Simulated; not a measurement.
# MgO (Fm-3m): V_O, q = 0

Wanted: the geometry of V_O at charge 0 in MgO (Fm-3m), and the states that it brings. We take a cell of 250 host atoms with 1 O taken out.

Method: plane-wave PAW DFT, PBEsol; relaxation and single points of a defect supercell.

## Step 1: The starting structure

The cell holds 249 atoms: 125 Mg and 124 O. Its edges and angles: a = 14.902 Å, b = 14.902 Å, c = 14.902 Å, α = 60.0°, β = 60.0°, γ = 60.0°. It derives from MgO (space group Fm-3m). Nearest the centre at fractional (0.500, 0.500, 0.500): Mg174 at 2.11 Å, Mg176 at 2.11 Å, Mg134 at 2.11 Å, Mg136 at 2.11 Å, Mg126 at 2.11 Å, Mg184 at 2.11 Å, O127 at 2.98 Å, O135 at 2.98 Å.

Known beforehand: the electronic dielectric constant, 3.24, and the static one, 10.37, computed on the host (DFPT, PBEsol).

The cell's shortest repeat is 14.9 Å.

## Step 2: Relaxing the atoms, PBEsol

Each atom starts 0.04 Å or so off its site in a random direction: a symmetric start keeps its symmetry, and would miss off-centre moves and Jahn–Teller distortions. Forces are taken at the zone centre alone.

Input file q0.relax/input.yaml:

```yaml
crystal:
  lattice:
    - [0.0, 2.10743285, 2.10743285]
    - [2.10743285, 0.0, 2.10743285]
    - [2.10743285, 2.10743285, 0.0]
  atoms:
    - { symbol: Mg, position: [0.0, 0.0, 0.0] }
    - { symbol: O, position: [0.5, 0.5, 0.5] }
  supercell: [5, 5, 5]
  defects: [{ vacancy: 125 }]
basis:
  ecutwfc: 420
  xc_grid: 2
hamiltonian:
  xc: pbesol
  pseudopotentials: { kind: paw, paw: { folder: soft_1 }, xc_functional: pbe }
kpoints:
  mp_grid: { grid: [1, 1, 1] }
scf:
  occupations: { method: fixed }
  max_iter: 100
output:
  forces: true
  charged_corrections:
    epsilon: 3.24
    static_epsilon: 10.37
    defect_position: [0.5, 0.5, 0.5]
relax:
  f_tol: 0.02
  max_steps: 60
  random_displacement: { amplitude: 0.04, seed: 8815 }
checkpoint:
  write: "../q0.relax.run"
  compress: false
  write_wavefunctions: true
  write_every: 100000
```

Run with:

```bash
> dft run input.yaml --threads 32 --pin off --max-ram 84787MiB --backend cuda --events-out ev --progress --plain --runs-dir out --max-vram 78GiB
```

Numbers of over 12 decimals in the logs are rounded to 6 here.

The program printed:

```text
[... repeated set-up lines and file paths are left out, and long positions are rounded to six places ...]
Engine: dft, aarch64-unknown-linux-gnu
Pseudopotentials: kind: paw
Pseudopotential: Mg, paw, valence charge 10, recommended cutoff 420 eV (normal), soft_1/Mg.paw
Pseudopotential: O, paw, valence charge 6, recommended cutoff 420 eV (normal), soft_1/O.paw
Functional definition: PBEsol
  exchange = pbesol_x
  correlation = pbesol_c
device memory: the entry about to start is reckoned to put 7.9 GiB on a device that reports 151.3 GiB free (of which the cap on the GPU budget leaves the run 78.0 GiB)
GPU FFT provider: cuFFT
GPU libraries: cuBLAS 13.8.1, cuFFT 12.4.0, cuSOLVER 12.3.2
GPU matrix products: emulated (plane waves: as basis.precision tells), large ones in fixed point in workspaces of 1.00 GiB
Crystal: 249 atoms, lattice volume = 2339.921 Å³
Basis set: ecut = 420 eV, 45767 PW (Γ), exchange–correlation on 200×200×200 points (8 copies of the dense FFT grid, shifted against one another)
Bands: 1246, of which v1, the nominal top of the filled ones, is band 997 counted from 1 (996 counted from 0)
Symmetry: 1 space group operations
k-points: 1
Non-local potential: Mg, projectors of the file, l = 0: 3, l = 1: 2, l = 2: 1
Non-local potential: O, projectors of the file, l = 0: 2, l = 1: 2, l = 2: 1
PAW form: soft (Blöchl's): semilocal exchange-correlation on the pseudo side does not see the compensation charge
PAW frozen core: Mg, regenerated for the run's functional, and the local potential with it (the file was generated under x = pbe(κ = 0.804, μ = 0.219515), c = pbe(β = 0.066725))
PAW frozen core: O, regenerated for the run's functional, and the local potential with it (the file was generated under x = pbe(κ = 0.804, μ = 0.219515), c = pbe(β = 0.066725))
PAW one-centre angular grid: Mg, 110 points (default); XC on 64 Gauss nodes
PAW one-centre angular grid: O, 110 points (default); XC on 64 Gauss nodes
Initial density: superposition of atomic densities (chi_scale 0.1, normalization cell, long waves kept (reshape's long-wave potential 0.37 eV rms))
Initial wavefunctions: pseudopotential atomic-orbital guess
GPU buffer pool allocated for 1000000 grid points (all kernels)
GPU transforms: local potential and band sums: pruned to the plane-wave sphere, on 100×100×100
Functional: x = pbesol(κ = 0.804, μ = 0.123457), c = pbesol(β = 0.046)
SCF iter   1: F=—  HF=-308918.666079 eV  |Δ(HF+E_count)|=         —  Δρ=7.14e-2  dr2=6.31e1  Hψ=4288
preconditioner: auto → Resta (q_TF=auto, 2.657 Å⁻¹)  ε∞=3.4  [insulator: Δε(μ)=3.641 eV  Ē_g=15.615 eV  n_scr=724 (ndim 8)  ℏωp=24.2 eV  f_vac=0.000  ε∞_Penn≈3.4]
SCF iter   2: F=—  HF=-308913.478946 eV  |Δ(HF+E_count)|=    5.19e0  Δρ=3.47e-2  dr2=1.84e1  Hψ=2206
SCF iter   3: F=—  HF=-308916.693917 eV  |Δ(HF+E_count)|=    3.21e0  Δρ=1.13e-2  dr2=1.63e0  Hψ=2210
SCF iter   4: F=—  HF=-308916.708198 eV  |Δ(HF+E_count)|=   1.43e-2  Δρ=2.76e-3  dr2=1.59e-1  Hψ=1709
SCF iter   5: F=—  HF=-308916.719773 eV  |Δ(HF+E_count)|=   1.16e-2  Δρ=6.78e-4  dr2=6.27e-3  Hψ=1496
SCF iter   6: F=—  HF=-308916.725029 eV  |Δ(HF+E_count)|=   5.26e-3  Δρ=4.85e-4  dr2=3.78e-3  Hψ=1504
SCF iter   7: F=—  HF=-308916.724238 eV  |Δ(HF+E_count)|=   7.91e-4  Δρ=4.89e-5  dr2=2.78e-5  Hψ=1502
SCF iter   8: F=-308916.724273 eV  HF=-308916.724277 eV  |Δ(HF+E_count)|=   3.90e-5  Δρ=1.91e-5  dr2=5.15e-6  Hψ=3245
SCF 1 converged in 8 iterations: F = -308916.724273 eV  dr2 = 5.15e-6
  greatest PAW one-centre occupation: 1.000 electrons in one spin orbital (limit 2), on the Mg atom at site 215 (counted from 0), in its partial waves of l = 0
relax step   1: F+E_penalty+E_count = -308916.72427282 eV  Δ(F+E_penalty+E_count) = +0.000e0 eV  max|allowed force component| = 7.348e-1 eV/Å  Δτ_max = 0.0000 Å  (8 SCF iters, dr2 threshold 1.00e-5 eV, accepted)
[... the SCF cycles and remarks between the steps are left out from here to the last step ...]
relax step   2: F+E_penalty+E_count = -308918.24987820 eV  Δ(F+E_penalty+E_count) = -1.526e0 eV  max|allowed force component| = 3.924e-1 eV/Å  Δτ_max = 0.0378 Å  (5 SCF iters, dr2 threshold 3.37e-5 eV, accepted)
relax step   3: F+E_penalty+E_count = -308918.98971062 eV  Δ(F+E_penalty+E_count) = -7.398e-1 eV  max|allowed force component| = 8.282e-3 eV/Å  Δτ_max = 0.0428 Å  (6 SCF iters, dr2 threshold 9.62e-6 eV, accepted)
iter 1 solved again at ethr=2.23e-10 eV; its pass at ethr=3.10e-3 eV (dr2=4.44e-6 eV) is discarded
SCF iter   1: F=—  HF=-308918.992046 eV  |Δ(HF+E_count)|=         —  Δρ=1.70e-5  dr2=4.43e-6  Hψ=3180
SCF iter   2: F=—  HF=-308918.989713 eV  |Δ(HF+E_count)|=   2.33e-3  Δρ=5.13e-6  dr2=4.18e-7  Hψ=1996
SCF iter   3: F=—  HF=-308918.989713 eV  |Δ(HF+E_count)|=   1.14e-7  Δρ=2.83e-6  dr2=1.42e-7  Hψ=3244
SCF iter   4: F=-308918.989713 eV  HF=-308918.989713 eV  |Δ(HF+E_count)|=   7.65e-8  Δρ=9.35e-7  dr2=1.60e-8  Hψ=3244
SCF 4 converged in 4 iterations: F = -308918.989713 eV  dr2 = 1.60e-8
relax step   4: F+E_penalty+E_count = -308918.98971292 eV  Δ(F+E_penalty+E_count) = -2.306e-6 eV  max|allowed force component| = 8.242e-3 eV/Å  Δτ_max = 0.0000 Å  (4 SCF iters, accepted)
NSCF: frozen V_eff on 1 k-points
the search or the solves at the SCF's close seem to have found levels that the self-consistency loop had missed (the run counts 11). By its estimate they hold under 1e-12 electrons; where the run keeps them, the occupations were computed again with them
SCF converged after 4 iterations
Free energy (F): -308918.989713 eV
Harris-Foulkes:  -308918.989713 eV  (|F-HF|=9.31e-9)
Internal energy: -308918.989713 eV  (E = F + TS)
E sigma→0 (E₀):  -308918.989713 eV
Fermi energy:    10.383697 eV
--- Per-component energies (eV) ---
  E_band       = -36779.706651
  E_kinetic    = 30166.088260
  E_local      = -212017.541795  (includes V_loc(G=0)·N_el)
  E_nonlocal   = 30903.213938
  E_hartree    = 70294.138447
  E_xc         = -12347.280692
  E_vxc        = -15904.799380  (∫ρ·V_xc dr)
  E_paw        = -55628.645905  (= ΣΔE_a)
  E_vpaw       = -10515.046988  (= ΣTr[D̂ρ^β])
  E_aug_tail   = 0.090690  (compensation charges beyond the density's cutoff)
  E_ewald      = -160300.786147
  E_core_change = 11.733492  (= ΣΔE_core)
  E_smearing   = -0.000000  (= −TS)
  E_closure    = -0.000000  (closes the sum)
  Σ components = -308918.989713   (vs F -308918.989713, Δ=0.00e0)
--- Forces (eV/Å), atoms counted from 1 ---
  atom   1  Mg    -0.00455168    -0.00023652    -0.00261090
  atom   2  O      0.00229443    -0.00203541    -0.00000207
  [... 4 atoms left out ...]
  [... 243 more lines of this table ...]
  max |Σ_I F_I| component: 3.32e-5 eV/Å
--- Band table (eV) ---
  k-point 0: bands = ["-64.0131", "-64.0109", "-64.0102", "-64.0097", "-64.0087", "-64.0082", "-63.9746", "-63.9738", "-63.9734", [... rest cut ...]
--- Relaxed structure (4 steps of the walk, 4 accepted, 0 SCFs on fresh bases) ---
  F+E_penalty+E_count = -308918.98971292 eV   max|allowed force component| = 8.242e-3 eV/Å
  atoms:
    - { symbol: Mg, position: [-0.000118, -0.000166, 0.000126] }
    - { symbol: O, position: [0.099891, 0.099778, 0.100126] }
    [... 4 atoms left out ...]
  [... 243 more lines of this table ...]
```

Elapsed: 7.6 s, on 1 × NVIDIA GB200 with 32 threads of Arm Neoverse V2, shared host; peak memory 2.7 GiB.

Relaxation path:

| step | energy less that of the first step (eV) | largest force component (eV/Å) |
| --- | --- | --- |
| 1 | 0.0000 | 0.7348 |
| 2 | -1.5256 | 0.3924 |
| 3 | -2.2654 | 0.0083 |
| 4 | -2.2654 | 0.0082 |

The atoms that moved most (Å, from the sites as typed, ahead of the random displacement, the mean shift of all atoms taken out):

| atom | dx | dy | dz | length |
| --- | --- | --- | --- | --- |
| Mg176 | 0.000 | 0.018 | 0.000 | 0.018 |
| Mg136 | 0.018 | 0.000 | 0.000 | 0.018 |
| Mg184 | 0.000 | 0.001 | 0.017 | 0.017 |
| Mg126 | 0.000 | 0.001 | -0.017 | 0.017 |
| Mg174 | -0.017 | 0.000 | 0.000 | 0.017 |
| Mg134 | 0.000 | -0.017 | 0.000 | 0.017 |
| O116 | -0.006 | 0.000 | -0.006 | 0.009 |
| O118 | 0.000 | 0.006 | -0.006 | 0.009 |

The largest force component ends at 0.0082 eV/Å, within the tolerance of 0.02 eV/Å. The energy fell by 2.27 eV, counted from the randomly displaced start.

Neighbours of the ideal centre at the end:

| atom | distance (Å) |
| --- | --- |
| Mg184 | 2.121 |
| Mg134 | 2.124 |
| Mg136 | 2.124 |
| Mg174 | 2.125 |
| Mg176 | 2.125 |
| Mg126 | 2.128 |
| O135 | 2.986 |
| O133 | 2.986 |
| O173 | 2.987 |
| O175 | 2.987 |
| O86 | 2.988 |
| O127 | 2.989 |
| O124 | 2.989 |
| O165 | 2.990 |
| O78 | 2.991 |
| O76 | 2.991 |

## Step 3: Single point

Input file q0.gamma/input.yaml:

```yaml
crystal:
  checkpoint: "../q0.relax.run"
  host: checkpoint
basis:
  ecutwfc: 420
  xc_grid: 2
hamiltonian:
  xc: pbesol
  pseudopotentials: { kind: paw, paw: { folder: soft_1 }, xc_functional: pbe }
kpoints:
  mp_grid: { grid: [1, 1, 1] }
scf:
  occupations: { method: fixed }
  max_iter: 100
output:
  forces: true
  charged_corrections:
    epsilon: 3.24
    static_epsilon: 10.37
    defect_position: [0.5, 0.5, 0.5]
  eigenvalues: true
checkpoint:
  read: "../q0.relax.run"
  write: "../q0.gamma.run"
  compress: false
  write_wavefunctions: false
  write_every: 100000
```

The program printed:

```text
[...]
crystal.checkpoint: the structure is that of <dir>, a `relax` run, at its step 4: its result, under pbesol at a charge of 0 e; 249 atoms read, 0 with a starting moment; crystal.structure_sha256 for this input is
[...]
GPU FFT provider: cuFFT
GPU libraries: cuBLAS 13.8.1, cuFFT 12.4.0, cuSOLVER 12.3.2
[...]
Crystal: 249 atoms, lattice volume = 2339.921 Å³
Basis set: ecut = 420 eV, 45767 PW (Γ), exchange–correlation on 200×200×200 points (8 copies of the dense FFT grid, shifted against one another)
Bands: 1246, of which v1, the nominal top of the filled ones, is band 997 counted from 1 (996 counted from 0)
[... 1 set-up line as in the run before ...]
[...]
k-points: 1
[...]
GPU buffer pool allocated for 1000000 grid points (all kernels)
[...]
SCF iter   1: F=—  HF=-308918.989713 eV  |Δ(HF+E_count)|=         —  Δρ=9.35e-7  dr2=1.60e-8  Hψ=2996
[...]
SCF iter   2: F=-308918.989713 eV  HF=-308918.989713 eV  |Δ(HF+E_count)|=   2.44e-9  Δρ=3.09e-7  dr2=2.55e-9  Hψ=2247
SCF 1 converged in 2 iterations: F = -308918.989713 eV  dr2 = 2.55e-9
[...]
SCF converged after 2 iterations
Free energy (F): -308918.989713 eV
[...]
Internal energy: -308918.989713 eV  (E = F + TS)
E sigma→0 (E₀):  -308918.989713 eV
Fermi energy:    10.383697 eV
[...]
--- Forces (eV/Å), atoms counted from 1 ---
  atom   1  Mg    -0.00455027    -0.00023549    -0.00261226
  atom   2  O      0.00229448    -0.00203457    -0.00000281
  [... 4 atoms left out ...]
  [... 243 more lines of this table ...]
  max |Σ_I F_I| component: 2.20e-5 eV/Å
--- Band table (eV) ---
[...]
```

Run time: 2.1 s. Hardware: 1 × NVIDIA GB200 with 32 threads; peak memory 2 GiB.

## Step 4: Single point on the relaxed structure

The energy is taken again at one point at (¼, ¼, ¼), on the same structure. This run also reports how far each state near the gap is spread.

The sampling is now one point at (¼, ¼, ¼).

q0.quarter/input.yaml, as its differences from q0.gamma/input.yaml of step 3:

```diff
@@ -10,3 +10,3 @@
 kpoints:
-  mp_grid: { grid: [1, 1, 1] }
+  mp_grid: { grid: [1, 1, 1], shift: [0.25, 0.25, 0.25] }
 scf:
@@ -21,5 +21,6 @@
   eigenvalues: true
+  eigenstates: { localisation: true }
 checkpoint:
   read: "../q0.relax.run"
-  write: "../q0.gamma.run"
+  write: "../q0.quarter.run"
   compress: false
```

The program printed:

```text
[...]
GPU FFT provider: cuFFT
GPU libraries: cuBLAS 13.8.1, cuFFT 12.4.0, cuSOLVER 12.3.2
[...]
Crystal: 249 atoms, lattice volume = 2339.921 Å³
Basis set: ecut = 420 eV, 45767 PW (Γ), exchange–correlation on 200×200×200 points (8 copies of the dense FFT grid, shifted against one another)
Bands: 1246, of which v1, the nominal top of the filled ones, is band 997 counted from 1 (996 counted from 0)
[... 1 set-up line as in the run before ...]
[...]
k-points: 1
[...]
GPU buffer pool allocated for 1000000 grid points (all kernels)
[...]
SCF iter   6: F=-308919.093157 eV  HF=-308919.093157 eV  |Δ(HF+E_count)|=   5.99e-8  Δρ=5.27e-7  dr2=3.79e-9  Hψ=8448
SCF 1 converged in 6 iterations: F = -308919.093157 eV  dr2 = 3.79e-9
[...]
SCF converged after 6 iterations
Free energy (F): -308919.093157 eV
[...]
Internal energy: -308919.093157 eV  (E = F + TS)
E sigma→0 (E₀):  -308919.093157 eV
Fermi energy:    10.420769 eV
[...]
--- Forces (eV/Å), atoms counted from 1 ---
  atom   1  Mg    -0.00454352    -0.00023323    -0.00260738
  atom   2  O      0.00224680    -0.00208427    -0.00005279
  [... 4 atoms left out ...]
  [... 243 more lines of this table ...]
  max |Σ_I F_I| component: 1.47e-5 eV/Å
--- Band table (eV) ---
[...]
```

Wall time 5.9 s (1 × NVIDIA GB200 with 32 threads); peak memory 2.6 GiB; 65 s of CPU time.

The column dr2 measures how far the density is from self-consistency, as an energy; F and HF (Harris–Foulkes) agree once it is small.

Under PBEsol at one point at (¼, ¼, ¼) the largest force component on this structure is 0.02 eV/Å.

States next to the filling edge at the first k-point, on the run's own zero (eigenstates.tsv). The participation number counts the atoms that a state is spread over, of 249; bands count from 0.

| spin | band | energy (eV) | occupation | participation | largest share on | share |
| --- | --- | --- | --- | --- | --- | --- |
| both | 991 | 7.684 | 2.00 | 127.2 | O2 | 0.01 |
| both | 992 | 7.723 | 2.00 | 133.8 | O221 | 0.01 |
| both | 993 | 7.723 | 2.00 | 133.7 | O52 | 0.01 |
| both | 994 | 7.849 | 2.00 | 134.8 | O32 | 0.01 |
| both | 995 | 7.849 | 2.00 | 134.8 | O151 | 0.01 |
| both | 996 | 10.421 | 2.00 | 13.2 | Mg126 | 0.11 |
| both | 997 | 12.774 | 0.00 | 245.4 | O10 | 0.00 |
| both | 998 | 13.710 | 0.00 | 226.1 | Mg126 | 0.01 |
| both | 999 | 14.047 | 0.00 | 80.2 | Mg126 | 0.04 |
| both | 1000 | 14.047 | 0.00 | 80.2 | Mg134 | 0.04 |
| both | 1001 | 14.296 | 0.00 | 149.8 | Mg136 | 0.01 |

Under PBEsol at one point at (¼, ¼, ¼), the highest filled state is spread over 13 of 249 atoms, and the lowest empty one, 2.35 eV above it, is spread over 245 of 249 atoms.

## Step 5: Summary of results

```
charge                                                                 : 0
total moment                                                           : none, the run has no spin polarisation
energy gained in the first finished relaxation of this state as set up : 2.27 eV, from the randomly displaced start
largest displacement from the ideal sites                              : 0.02 Å
atoms nearest to the centre                                            : Mg 2.12, Mg 2.12, Mg 2.12, Mg 2.13, Mg 2.13, Mg 2.13 Å
highest filled state at the first k-point                              : spread over 13 of 249 atoms
lowest empty state at the first k-point                                : 2.35 eV above it, spread over 245 of 249 atoms
```

What this shows: At charge 0 the cell relaxes by 2.27 eV from its start (a figure that depends in part on that start) in its first finished relaxation; after the last one (PBEsol) atoms stand up to 0.02 Å from the ideal sites; at the first k-point the highest filled state is spread over 13 of 249 atoms and the lowest empty one lies 2.35 eV above it. place-levels (PBEsol) holds charge 0 at 0 μB, and puts (+1/0) at 2.59 eV above the valence top, with a gap of 4.62 eV. The energy fell by 2.265 eV from the randomly displaced start; against the sites as typed, Mg176 ends farthest off, by 0.02 Å, once the mean shift is taken out. Limits: one k-point off the zone centre stands for the whole zone; PBEsol makes the gap too small and tends to spread out bound carriers.

[Logs are printed without paths, hosts, clocks, repeated set-up lines and the standing remarks that a program may print on its own settings, such as how far it seeks lower states.]

[Hosts, paths, dates, database ids (printed as entryN), source tags and the programs' standing remarks are cut or masked in the printed files.]

[A defect's name tells the site on which it was built; relaxed atoms can leave that site.]

[For some hosts the program warned that the k-mesh of the response run may be too coarse for force constants and the static dielectric constant; such warnings are not shown here.]
